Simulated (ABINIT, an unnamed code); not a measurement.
**CdCl2 (P-4m2): G0W0 on several meshes in ABINIT**

How does the mesh move the gap of CdCl2 (P-4m2)?

Main program and level: ABINIT 10.8.3; LDA and many-body steps on it, plane waves.

## Step 1: The structure

The structure is tetragonal, space group P-4m2 (No. 115). Conventional cell: a = 4.077 Å, b = 4.077 Å, c = 5.347 Å, α = 90.00°, β = 90.00°, γ = 90.00°. Nearest to Cd lie 4 Cl at 2.49 Å. Cl has 2 Cd at 2.49 Å nearest. Farther neighbours and most contacts between anions are not listed.

The cell and positions are those that the Materials Project relaxed with its own functionals (PBE, PBE+U or r2SCAN), kept fixed.

## Step 2: Empty states on the mesh, 2×2×2 mesh, 177 bands

This step: ABINIT 10.8.3; DFT, LDA, plane waves, norm-conserving pseudopotentials.

The sums over transitions need many empty states on a uniform mesh; this step solves for them.

Contents of run.abi:

```
acell 3*1.0 Angstrom
rprim 
  4.077075690000 0.000000000000 0.000000000000
  0.000000000000 4.077075690000 0.000000000000
  0.000000000000 0.000000000000 5.346555530000
ntypat 2
znucl 48 17
natom 3
typat 1 2 2
xred 
  0.500000000000 0.500000000000 0.500000000000
  0.000000000000 0.500000000000 0.231148640000
  0.500000000000 0.000000000000 0.768851360000
pp_dirpath "pseudos"
pseudos "Cd.upf, Cl.upf"
ecut 47
ngkpt 2 2 2
nshiftk 1
shiftk 0 0 0
kptopt 1
chksymbreak 0
iscf -2
irdden 1
istwfk *1
nband 177
nbdbuf 16
tolwfr 1e-09
nstep 60
prtvol 0
indata_prefix "in"
outdata_prefix "out"
tmpdata_prefix "tmp"
```

Launch:

```console
$ OMP_NUM_THREADS=1 mpirun -n 4 abinit run.abi > log
```

Numbers of over 12 decimals in the logs are rounded to 6 here.

Output:

```text
.Version 10.8.3 of ABINIT. v10.8.2 released Aug 2026.

 Symmetries : space group P-4 m 2 (#115); Bravais tP (primitive tetrag.)
[... echo of the input left out ...]
== DATASET  1 ==================================================================
-   mpi_nproc: 4, omp_nthreads: 1 (-1 if OMP is not activated)

--- !DatasetInfo
iteration_state: {dtset: 1, }
dimensions: {natom: 3, nkpt: 6, mband: 177, nsppol: 1, nspinor: 1, nspden: 1, mpw: 9248, }
cutoff_energies: {ecut:  47.0, pawecutdg:  -1.0, }
[...]
2.83637    2.84021    2.84021    2.86190    2.91063    2.93832    2.93832    2.95758
   2.95758    3.00363    3.01250    3.02454    3.03115    3.03128    3.03221    3.08254
   3.11310
 prteigrs : prtvol=0 or 1, do not print more k-points.

== END DATASET(S) ==============================================================
================================================================================

 -outvars: echo values of variables after computation  --------
            nband         177
             nkpt           6
          spgroup         115
 [... the other variables as echoed above ...]

 Calculation completed.
```

Run time: 3.1 min. Hardware: 4 MPI ranks of Intel Xeon Platinum 8488C (Sapphire Rapids), shared host; peak memory 0.53 GiB.

Numbers from this step:

| Item | Value |
| --- | --- |
| gap | 2.710 eV |
| k of the valence top | 0, 0, 0 |
| k of the conduction bottom | 0, 0, 0 |
| least direct gap | 2.710 eV |
| k points computed | 6 |
| lowest point of the top converged band, above the valence top | 74.8027 eV |

On this mesh the gap is 2.710 eV.

The density comes from a self-consistent run that is not shown.

## Step 3: Screening, 2×2×2 mesh, 75 bands, screening to 114.3 eV

The RPA dielectric matrix is built and inverted for each q.

This step: RPA screening on LDA, plane waves, norm-conserving pseudopotentials.

run.abi, as its differences from that of step 2:

```diff
@@ -21,10 +21,11 @@
 chksymbreak 0
-iscf -2
-irdden 1
 istwfk *1
-nband 177
-nbdbuf 16
-tolwfr 1e-09
-nstep 60
-prtvol 0
+occopt 1
+irdwfk 1
+optdriver 3
+nband 75
+ecuteps 4.2
+inclvkb 2
+awtr 1
+symchi 1
 indata_prefix "in"
```

Output:

```text
.Version 10.8.3 of ABINIT. v10.8.2 released Aug 2026.

 Symmetries : space group P-4 m 2 (#115); Bravais tP (primitive tetrag.)
[... echo of the input left out ...]
== DATASET  1 ==================================================================
-   mpi_nproc: 4, omp_nthreads: 1 (-1 if OMP is not activated)

--- !DatasetInfo
iteration_state: {dtset: 1, }
dimensions: {natom: 3, nkpt: 6, mband: 75, nsppol: 1, nspinor: 1, nspden: 1, mpw: 9248, }
cutoff_energies: {ecut:  47.0, pawecutdg:  -1.0, }
electrons: {nelect:   3.40000000E+01, charge:   0.00000000E+00, occopt:   1.00000000E+00, tsmear:   1.00000000E-02, }

 SCREENING: Calculation of the susceptibility and dielectric matrices

 Based on a program developped by R.W. Godby, V. Olevano, G. Onida, and L. Reining.
 Incorporated in ABINIT by V. Olevano, G.-M. Rignanese, and M. Torrent.
.Using double precision arithmetic ; gwpc =  8

[... cell and pseudopotentials left out ...]
--------------------------------------------------------------------------------

 ==== K-mesh for the wavefunctions ====
 Number of points in the irreducible wedge :     6
[... list of points left out ...]
 Together with  8 symmetry operations and time-reversal symmetry
 yields     8 points in the full Brillouin Zone.

 ==== Q-mesh for the screening function ====
 Number of points in the irreducible wedge :     6
[... list of points left out ...]
 Together with  8 symmetry operations and time-reversal symmetry
 yields     8 points in the full Brillouin Zone.

 setmesh: FFT mesh size selected  =    32x   32x   45
          total number of points  =        46080

 vcoul_init : cutoff-mode = AUXILIARY_FUNCTION
 q-points for optical limit:   1
     1)      0.000010    0.000020    0.000030

- screening: taking advantage of time-reversal symmetry
- Maximum band index for partially occupied states nbvw = 17
- Remaining bands to be divided among processors   nbcw = 58
- Number of bands treated by each node ~14

 Number of electrons calculated from density =   34.0000; Expected =   34.0000
 average of density, n =  0.056691
 r_s =    1.6149
 omega_plasma =   22.9674 [eV]

 calculating chi0 at frequencies [eV] :
  1    0.000000E+00    0.000000E+00
  2    0.000000E+00    2.296735E+01

--------------------------------------------------------------------------------
  q-point number  1        q = ( 0.000000, 0.000000, 0.000000) [r.l.u.]
--------------------------------------------------------------------------------
[... chi0 elements left out ...]
 For q-point:  0.000010 0.000020 0.000030
  dielectric constant =   3.9758
  dielectric constant without local fields =   4.6525

  Average fulfillment of the sum rule on Im[epsilon] for q-point    1 :     42.98  [%]
[... wings left out ...]
  q-point number  2        q = ( 0.500000, 0.000000, 0.000000) [r.l.u.]
--------------------------------------------------------------------------------
[... chi0 elements left out ...]
  Average fulfillment of the sum rule on Im[epsilon] for q-point    2 :     49.23  [%]

 [... 4 further q-points ...]
```

Run time: 19 s. Hardware: 4 MPI ranks; peak memory 1.1 GiB; 75 s of CPU time.

Numbers from this step:

- ε∞ with local fields, on this mesh, along the program's q direction: 3.976
- the same without local fields: 4.652
- plasma frequency: 22.97 eV
- plane waves in the screening matrix: 245

Local fields lower ε∞ by 15 %. On a Γ-centred mesh this coarse the value itself is usually too large, while a short band sum pulls it down.

## Step 4: 2×2×2

The self-energy is evaluated for the states that the input lists, and the levels follow from it, in one-shot runs by the linearised quasiparticle equation.

This step: G0W0 on LDA, plane waves, norm-conserving pseudopotentials.

run.abi, as its differences from that of step 3:

```diff
@@ -24,8 +24,15 @@
 irdwfk 1
-optdriver 3
+optdriver 4
 nband 75
+gwcalctyp 0
+ecutsigx 47
+symsigma 1
+nkptgw 1
+kptgw 
+  0.0000000000 0.0000000000 0.0000000000
+bdgw 
+  16 19
 ecuteps 4.2
-inclvkb 2
-awtr 1
-symchi 1
+irdscr 1
+ppmodel 1
 indata_prefix "in"
```

Output:

```text
.Version 10.8.3 of ABINIT. v10.8.2 released Aug 2026.

 Symmetries : space group P-4 m 2 (#115); Bravais tP (primitive tetrag.)
[... echo of the input left out ...]
== DATASET  1 ==================================================================
-   mpi_nproc: 4, omp_nthreads: 1 (-1 if OMP is not activated)

--- !DatasetInfo
iteration_state: {dtset: 1, }
dimensions: {natom: 3, nkpt: 6, mband: 75, nsppol: 1, nspinor: 1, nspden: 1, mpw: 9248, }
cutoff_energies: {ecut:  47.0, pawecutdg:  -1.0, }
electrons: {nelect:   3.40000000E+01, charge:   0.00000000E+00, occopt:   1.00000000E+00, tsmear:   1.00000000E-02, }

 SIGMA: Calculation of the GW corrections

 Based on a program developped by R.W. Godby, V. Olevano, G. Onida, and L. Reining.
 Incorporated in ABINIT by V. Olevano, G.-M. Rignanese, and M. Torrent.
.Using double precision arithmetic ; gwpc =  8

[... cell and pseudopotentials left out ...]
--------------------------------------------------------------------------------

 ==== K-mesh for the wavefunctions ====
 Number of points in the irreducible wedge :     6
[... list of points left out ...]
 Together with  8 symmetry operations and time-reversal symmetry
 yields     8 points in the full Brillouin Zone.

 ==== Q-mesh for screening function ====
 Number of points in the irreducible wedge :     6
[... list of points left out ...]
 Together with  8 symmetry operations and time-reversal symmetry
 yields     8 points in the full Brillouin Zone.

 vcoul_init : cutoff-mode = AUXILIARY_FUNCTION
 q-points for optical limit:   1
     1)      0.000010    0.000020    0.000030
 setmesh: FFT mesh size selected  =    48x   48x   64
          total number of points  =       147456

 Number of electrons calculated from density =   34.0000; Expected =   34.0000
 average of density, n =  0.056691
 r_s =    1.6149
 omega_plasma =   22.9674 [eV]

 === KS Band Gaps ===
  >>>> For spin  1
   Minimum direct gap =   2.7104 [eV], located at k-point      :   0.0000  0.0000  0.0000
   Fundamental gap    =   2.7104 [eV], Top of valence bands at :   0.0000  0.0000  0.0000
                                       Bottom of conduction at :   0.0000  0.0000  0.0000
 SIGMA fundamental parameters:
 PLASMON POLE MODEL  1
 number of plane-waves for SigmaX                 9227
 number of plane-waves for SigmaC and W            245
 number of plane-waves for wavefunctions          9227
 number of bands                                    75
 number of independent spin polarizations            1
 number of spinorial components                      1
 number of k-points in IBZ                           6
 number of q-points in IBZ                           6
 number of symmetry operations                       8
 number of k-points in BZ                            8
 number of q-points in BZ                            8
 number of frequencies for dSigma/dE                 9
 frequency step for dSigma/dE [eV]                0.25
 number of omega for Sigma on real axis              0
 max omega for Sigma on real axis  [eV]           0.00
 zcut for avoiding poles [eV]                     0.10

 EPSILON^-1 parameters (SCR file):
 dimension of the eps^-1 matrix on file            245
 dimension of the eps^-1 matrix used               245
 number of plane-waves for wavefunctions          9227
 number of bands                                    75
 number of q-points in IBZ                           6
 number of frequencies                               2
 number of real frequencies                          1
 number of imag frequencies                          1

 matrix elements of self-energy operator (all in [eV])

 Perturbative Calculation

--- !SelfEnergy_ee
iteration_state: {dtset: 1, }
kpoint     : [   0.000,    0.000,    0.000, ]
spin       : 1
KS_gap     :    2.710
QP_gap     :    5.161
Delta_QP_KS:    2.450
data: !SigmaeeData |
     Band     E0 <VxcDFT>   SigX SigC(E0)      Z dSigC/dE  Sig(E)    E-E0       E
       16   0.014 -15.402 -19.711   3.060   0.790  -0.266 -16.388  -0.987  -0.973
       17   0.014 -15.402 -19.711   3.060   0.790  -0.266 -16.388  -0.987  -0.973
       18   2.724 -11.106  -6.430  -2.913   0.830  -0.204  -9.642   1.464   4.188
       19   5.755  -9.237  -4.508  -3.152   0.840  -0.190  -7.912   1.324   7.079

== END DATASET(S) ==============================================================
================================================================================

 -outvars: echo values of variables after computation  --------
           etotal      0.0000000000E+00
            nband          75
             nkpt           6
          spgroup         115
 [... the other variables as echoed above ...]

 Calculation completed.
```

Run time: 4.2 s. Hardware: 4 MPI ranks; peak memory 0.73 GiB.

Numbers from this step:

```
G0W0 gap on the points computed              : 5.161 eV
starting gap on the mesh                     : 2.710 eV
k of the valence top                         : 0, 0, 0
k of the conduction bottom                   : 0, 0, 0
Z at the valence top                         : 0.79
Z at the conduction bottom                   : 0.83
least direct G0W0 gap on the computed points : 5.161 eV
```

The gap on the mesh goes from 2.71 eV to 5.16 eV, a correction of +2.45 eV.

## Step 5: Empty states on the mesh, 2×2×1 mesh, 81 bands

This step: DFT, LDA, plane waves, norm-conserving pseudopotentials.

run.abi, as its differences from that of step 4:

```diff
@@ -16,3 +16,3 @@
 ecut 47
-ngkpt 2 2 2
+ngkpt 2 2 1
 nshiftk 1
@@ -21,18 +21,10 @@
 chksymbreak 0
+iscf -2
+irdden 1
 istwfk *1
-occopt 1
-irdwfk 1
-optdriver 4
-nband 75
-gwcalctyp 0
-ecutsigx 47
-symsigma 1
-nkptgw 1
-kptgw 
-  0.0000000000 0.0000000000 0.0000000000
-bdgw 
-  16 19
-ecuteps 4.2
-irdscr 1
-ppmodel 1
+nband 81
+nbdbuf 6
+tolwfr 1e-09
+nstep 60
+prtvol 0
 indata_prefix "in"
```

Output:

```text
.Version 10.8.3 of ABINIT. v10.8.2 released Aug 2026.

 Symmetries : space group P-4 m 2 (#115); Bravais tP (primitive tetrag.)
[... echo of the input left out ...]
== DATASET  1 ==================================================================
-   mpi_nproc: 4, omp_nthreads: 1 (-1 if OMP is not activated)
-    --> not optimal distribution: autoparal keyword recommended in input file <--

--- !DatasetInfo
iteration_state: {dtset: 1, }
dimensions: {natom: 3, nkpt: 3, mband: 81, nsppol: 1, nspinor: 1, nspden: 1, mpw: 9248, }
cutoff_energies: {ecut:  47.0, pawecutdg:  -1.0, }
[...]
1.34284    1.41785    1.43209    1.43209    1.43320    1.45858    1.46139    1.47120
   1.56285    1.56285    1.56768    1.57209    1.59056    1.59056    1.60877    1.60984
   1.62285
 prteigrs : prtvol=0 or 1, do not print more k-points.

== END DATASET(S) ==============================================================
================================================================================

 -outvars: echo values of variables after computation  --------
            nband          81
             nkpt           3
          spgroup         115
 [... the other variables as echoed above ...]

 Calculation completed.
```

Elapsed: 32 s, on 4 MPI ranks; peak memory 0.37 GiB; 2.1 min of CPU time.

This step gave:

```yaml
gap: 2.710 eV
k_of_the_valence_top: 0, 0, 0
k_of_the_conduction_bottom: 0, 0, 0
least_direct_gap: 2.710 eV
k_points_computed: 3
lowest_point_of_the_top_converged_band_above_the_valence_top: 40.19 eV
```

On this mesh the gap is 2.710 eV.

## Step 6: Screening, 2×2×1 mesh, 75 bands, screening to 114.3 eV

This step: RPA screening on LDA, plane waves, norm-conserving pseudopotentials.

run.abi, as its differences from that of step 5:

```diff
@@ -21,10 +21,11 @@
 chksymbreak 0
-iscf -2
-irdden 1
 istwfk *1
-nband 81
-nbdbuf 6
-tolwfr 1e-09
-nstep 60
-prtvol 0
+occopt 1
+irdwfk 1
+optdriver 3
+nband 75
+ecuteps 4.2
+inclvkb 2
+awtr 1
+symchi 1
 indata_prefix "in"
```

Output:

```text
.Version 10.8.3 of ABINIT. v10.8.2 released Aug 2026.

 Symmetries : space group P-4 m 2 (#115); Bravais tP (primitive tetrag.)
[... echo of the input left out ...]
== DATASET  1 ==================================================================
-   mpi_nproc: 4, omp_nthreads: 1 (-1 if OMP is not activated)

--- !DatasetInfo
iteration_state: {dtset: 1, }
dimensions: {natom: 3, nkpt: 3, mband: 75, nsppol: 1, nspinor: 1, nspden: 1, mpw: 9248, }
cutoff_energies: {ecut:  47.0, pawecutdg:  -1.0, }
electrons: {nelect:   3.40000000E+01, charge:   0.00000000E+00, occopt:   1.00000000E+00, tsmear:   1.00000000E-02, }

 SCREENING: Calculation of the susceptibility and dielectric matrices

 Based on a program developped by R.W. Godby, V. Olevano, G. Onida, and L. Reining.
 Incorporated in ABINIT by V. Olevano, G.-M. Rignanese, and M. Torrent.
.Using double precision arithmetic ; gwpc =  8

[... cell and pseudopotentials left out ...]
--------------------------------------------------------------------------------

 ==== K-mesh for the wavefunctions ====
 Number of points in the irreducible wedge :     3
[... list of points left out ...]
 Together with  8 symmetry operations and time-reversal symmetry
 yields     4 points in the full Brillouin Zone.

 ==== Q-mesh for the screening function ====
 Number of points in the irreducible wedge :     3
[... list of points left out ...]
 Together with  8 symmetry operations and time-reversal symmetry
 yields     4 points in the full Brillouin Zone.

 setmesh: FFT mesh size selected  =    32x   32x   45
          total number of points  =        46080

 vcoul_init : cutoff-mode = AUXILIARY_FUNCTION
 q-points for optical limit:   1
     1)      0.000010    0.000020    0.000030

- screening: taking advantage of time-reversal symmetry
- Maximum band index for partially occupied states nbvw = 17
- Remaining bands to be divided among processors   nbcw = 58
- Number of bands treated by each node ~14

 Number of electrons calculated from density =   34.0000; Expected =   34.0000
 average of density, n =  0.056691
 r_s =    1.6149
 omega_plasma =   22.9674 [eV]

 calculating chi0 at frequencies [eV] :
  1    0.000000E+00    0.000000E+00
  2    0.000000E+00    2.296735E+01

--------------------------------------------------------------------------------
  q-point number  1        q = ( 0.000000, 0.000000, 0.000000) [r.l.u.]
--------------------------------------------------------------------------------
[... chi0 elements left out ...]
 For q-point:  0.000010 0.000020 0.000030
  dielectric constant =   4.7104
  dielectric constant without local fields =   5.5024

  Average fulfillment of the sum rule on Im[epsilon] for q-point    1 :     42.89  [%]
[... wings left out ...]
  q-point number  2        q = ( 0.500000, 0.000000, 0.000000) [r.l.u.]
--------------------------------------------------------------------------------
[... chi0 elements left out ...]
  Average fulfillment of the sum rule on Im[epsilon] for q-point    2 :     49.26  [%]

 [... 1 further q-points ...]
```

It took 8.5 s on 4 MPI ranks; peak memory 0.74 GiB.

Numbers from this step:

```yaml
eps_infinity_with_local_fields_on_this_mesh_along_the_program_s_q_direction: 4.710
the_same_without_local_fields: 5.502
plasma_frequency: 22.97 eV
plane_waves_in_the_screening_matrix: 245
```

(Part 1 of 2 ends here.)

[Paths, hosts, dates, memory and timing lines, banners, echoed tables and standing remarks are left out of the program output.]

[Logs are printed without paths, hosts, clocks, repeated set-up lines and the standing remarks that a program may print on its own settings, such as how far it seeks lower states.]

[Runs of the session that timed out or met a known fault of the program may be left out.]

[Hosts, paths, dates, database ids (printed as entryN), source tags and the programs' standing remarks are cut or masked in the printed files.]

[G0W0 gaps are taken among the corrected bands and points alone; a level outside them can change the order at an edge.]

[Where the unnamed code stands beside ABINIT at settings called matched, ABINIT's density can come from a denser mesh and the files from another edition; pairs whose starting gaps differed by over 0.03 eV were left out, so agreement reads better than it is.]
